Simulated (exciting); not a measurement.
# Electron–core-hole interaction in the O K spectrum of ScCuO2, part 3 of 3

Wanted: the near-edge spectrum and the bound core excitons at the O K edge of ScCuO2.

exciting sodium; X-ray absorption, core-level Bethe-Salpeter equation, exchange and statically screened direct term, Tamm-Dancoff, all-electron LAPW+lo LDA.

So far. Step 6 (Exchange alone): Maxima (height): 1.6 eV (0.54), 4.2 eV (0.59), 9.5 eV (0.42), 11.0 eV (0.34) and 12.4 eV (0.36); 3 lower ones aren't listed. Against the independent-particle run the r.m.s. difference is 2 %. Step 7 (A changed run): Wall time by task: scrgeneigvec 49 s, scrwritepmat 7.3 s, screen 54 s, scrcoulint 7.3 min, bse 13 s.

## (7) A changed run (continued)

The input has a fault: far too few empty states in the screening. Against the singlet run the r.m.s. difference is 112 %. Moving the earlier curve by -1.8 eV leaves 56 %. The highest maximum lies at -1.8 eV (1.73), against -0.4 eV (1.00). The first bright state moves from -0.63 to -2.62 eV. Too few states underscreen, so the attraction is too strong.

```tsv
E (eV)	first run	this run
-6.0	0.01	0.04
-5.0	0.02	0.07
-4.0	0.03	0.16
-3.0	0.05	0.74
-2.0	0.11	1.52
-1.0	0.50	0.53
0.0	0.78	0.32
1.0	0.38	0.37
2.0	0.46	0.31
3.0	0.44	0.21
4.0	0.28	0.20
5.0	0.26	0.23
6.0	0.27	0.28
7.0	0.37	0.23
8.0	0.35	0.19
9.0	0.28	0.14
10.0	0.23	0.19
11.0	0.23	0.14
12.0	0.22	0.11
13.0	0.17	0.09
14.0	0.11	0.12
15.0	0.25	0.14
16.0	0.20	0.12
17.0	0.18	0.09
18.0	0.12	0.07
19.0	0.10	0.06
20.0	0.08	0.05
```

## (8) Coarser mesh

Changed against the first singlet run: k mesh from 5×5×1 to 2×2×1.

Input file input.xml:

```
<input>
  <title>ScCuO2</title>
  <structure speciespath="." autormt="false" epslat="1.0e-5">
    <crystal>
      <basevect>6.0747135991 0.0000000000 0.0000000000</basevect>
      <basevect>-3.0373567996 5.2608562975 0.0000000000</basevect>
      <basevect>0.0000000000 0.0000000000 21.5158547332</basevect>
    </crystal>
    <species speciesfile="Cu.xml" rmt="1.945">
      <atom coord="0.6666666667 0.3333333333 0.7500000000"/>
      <atom coord="0.3333333333 0.6666666667 0.2500000000"/>
    </species>
    <species speciesfile="Sc.xml" rmt="2.044">
      <atom coord="0.0000000000 0.0000000000 0.0000000000"/>
      <atom coord="0.0000000000 0.0000000000 0.5000000000"/>
    </species>
    <species speciesfile="O.xml" rmt="1.410">
      <atom coord="0.6666666667 0.3333333333 0.9107200000"/>
      <atom coord="0.3333333333 0.6666666667 0.4107200000"/>
      <atom coord="0.6666666667 0.3333333333 0.5892800000"/>
      <atom coord="0.3333333333 0.6666666667 0.0892800000"/>
    </species>
  </structure>
  <groundstate do="skip" xctype="LDA_PW" ngridk="6 6 1" rgkmax="6.5" gmaxvr="14" nempty="8" swidth="0.001" maxscl="100" epsengy="1e-5"/>
  <xs xstype="BSE" ngridk="2 2 1" ngridq="2 2 1" vkloff="0.097 0.273 0.493" rgkmax="6.5" nempty="49" gqmax="3" lmaxapwwf="5" lmaxemat="2" broad="0.01654" tevout="true">
    <energywindow intv="18.072 19.689" points="439"/>
    <screening screentype="full" nempty="75"/>
    <BSE xas="true" xasspecies="3" xasatom="1" xasedge="K" bsetype="singlet" nstlxas="1 45"/>
    <qpointset>
      <qpoint>0 0 0</qpoint>
    </qpointset>
    <plan>
      <doonly task="xsgeneigvec"/>
      <doonly task="writepmatxs"/>
      <doonly task="scrgeneigvec"/>
      <doonly task="scrwritepmat"/>
      <doonly task="screen"/>
      <doonly task="scrcoulint"/>
      <doonly task="exccoulint"/>
    </plan>
  </xs>
</input>
```

Input file input.xml for the last start (plan only):

```
  <plan>
    <doonly task="bse"/>
  </plan>
```

Launch:

```
$ OMP_NUM_THREADS=1 mpirun -n 2 exciting
$ OMP_NUM_THREADS=2 exciting
```

Numbers of over 12 decimals in the logs are rounded to 6 here.

The program printed:

```text
| EXCITING SODIUM started for task xsgeneigvec ( 301)                          =
One-shot GS runs for BSE calculations
One-shot GS runs for k+qmt/2 grids
Info(xsgeneigvec): Generating eigenvectors for Q-point      1
Info(xsgeneigvec): Generation of eigenvectors finished
| EXCITING SODIUM started for task writepmatxs ( 320)                          =
Info(writepmatxs): Momentum matrix elements finished
| EXCITING SODIUM started for task scrgeneigvec ( 401)                         =
One-shot GS runs for BSE calculations
One-shot GS runs for k+qmt/2 grids
[...]
Info(setup_bse_block): Setting up RR part of hamiltonian
Info(setup_bse_block): Singlet spin state
Info(bse): Diagonalizing RR Hamiltonian (TDA)
Info(bse): Invoking Lapack routine ZHEEVR
       360 eigen solutions found in the interval:
         i1=       1 i2=     360
Info(bse): Writing excition energies and oscillator strengths to text file.
Info(makespectrum_dist): Making spectrum using formula for coupling with time reversed AR basis.
Info(makespectrum_dist): Using formalism for vanishing momentum transfer.
Info(writederived): Writing quantities derived from the macroscopic dielectric function.
Info(bselauncher): Spectrum finished for iqmt=  1
Info(bselauncher): All done for BSE type singlet
```

It took 3.3 min on 2 MPI ranks of Arm Neoverse V1, shared host.

These settings are cheaper. Against the singlet run the r.m.s. difference is 16 %. Moving the earlier curve by -0.2 eV leaves 9 %. The highest maximum lies at -0.6 eV (0.91), against -0.4 eV (1.00). The first bright state moves from -0.63 to -0.90 eV. The lowest bare transition of this run lies at 0.43 eV, against 0.27. A coarse mesh samples few band energies, and it inflates the long-range part of the attraction.

```tsv
E (eV)	first run	this run
-5.0	0.02	0.02
-4.0	0.03	0.03
-3.0	0.05	0.05
-2.0	0.11	0.13
-1.0	0.50	0.70
0.0	0.78	0.74
1.0	0.38	0.32
2.0	0.46	0.62
3.0	0.44	0.36
4.0	0.28	0.30
5.0	0.26	0.21
6.0	0.27	0.37
7.0	0.37	0.36
8.0	0.35	0.30
9.0	0.28	0.27
10.0	0.23	0.30
11.0	0.23	0.22
12.0	0.22	0.17
13.0	0.17	0.18
14.0	0.11	0.14
15.0	0.25	0.25
16.0	0.20	0.18
17.0	0.18	0.15
18.0	0.12	0.13
19.0	0.10	0.09
20.0	0.08	0.09
```

## (9) From independent particles to the full kernel

```tsv
level	curve passes 0.15 (eV)	highest maximum (eV)	its height
IP	0.0	4.1	0.60
RPA	0.1	4.2	0.59
singlet	-1.7	-0.4	1.00
```

```tsv
E (eV)	IP	RPA	singlet
-4.0	0.01	0.01	0.03
-3.0	0.02	0.02	0.05
-2.0	0.02	0.02	0.11
-1.0	0.05	0.04	0.50
0.0	0.15	0.14	0.78
1.0	0.40	0.38	0.38
2.0	0.46	0.46	0.46
3.0	0.22	0.21	0.44
4.0	0.57	0.55	0.28
5.0	0.37	0.38	0.26
6.0	0.28	0.28	0.27
7.0	0.27	0.27	0.37
8.0	0.34	0.33	0.35
9.0	0.38	0.37	0.28
10.0	0.34	0.34	0.23
11.0	0.33	0.34	0.23
12.0	0.31	0.31	0.22
13.0	0.28	0.28	0.17
14.0	0.22	0.23	0.11
15.0	0.16	0.16	0.25
16.0	0.31	0.31	0.20
17.0	0.30	0.30	0.18
18.0	0.26	0.27	0.12
19.0	0.19	0.20	0.10
20.0	0.14	0.14	0.08
```

## (10) What came out

```yaml
absorber_and_edge: O K, atom 5
surroundings: 1 Cu at 1.83 Å and 3 Sc at 2.12 Å (distorted tetrahedral, site symmetry 3m)
first_bright_state: -0.63 eV from the Kohn–Sham onset, on this mesh
highest_maximum: -0.4 eV
cost_of_the_bse_run: 26 min on 2 MPI ranks of Arm Neoverse V1, shared host; the last task ran on as many threads
```

In words: Is a core exciton bound? Yes on this mesh: the first bright state (over 5 % of the brightest) lies at -0.63 eV from the Kohn–Sham onset and at -0.90 eV from the lowest bare transition of its own mesh. Exchange alone changes the independent-particle spectrum by 2 % r.m.s. With 25 k points the binding energies are rough, and fine structure above the first lines is partly noise of the mesh. Exchange and the short-range direct term aren't converged in the kernel cutoff. The zero comes from the unshifted 6×6×1 ground-state mesh; it is exact only where the band minimum lies on that mesh. The Kohn–Sham onset, 504 eV, is no photon energy: the scale needs a rigid shift. No quasiparticle correction widens the gap or stretches the bands. Vibrations and energy-dependent lifetimes are left out. The structure is a published determination, not relaxed.

[Banner, clock and machine lines of the logs are left out without a mark of their own.]

[Logs are printed without paths, hosts, clocks, repeated set-up lines and the standing remarks that a program may print on its own settings, such as how far it seeks lower states.]

[Hosts, paths, dates, database ids (printed as entryN), source tags and the programs' standing remarks are cut or masked in the printed files.]
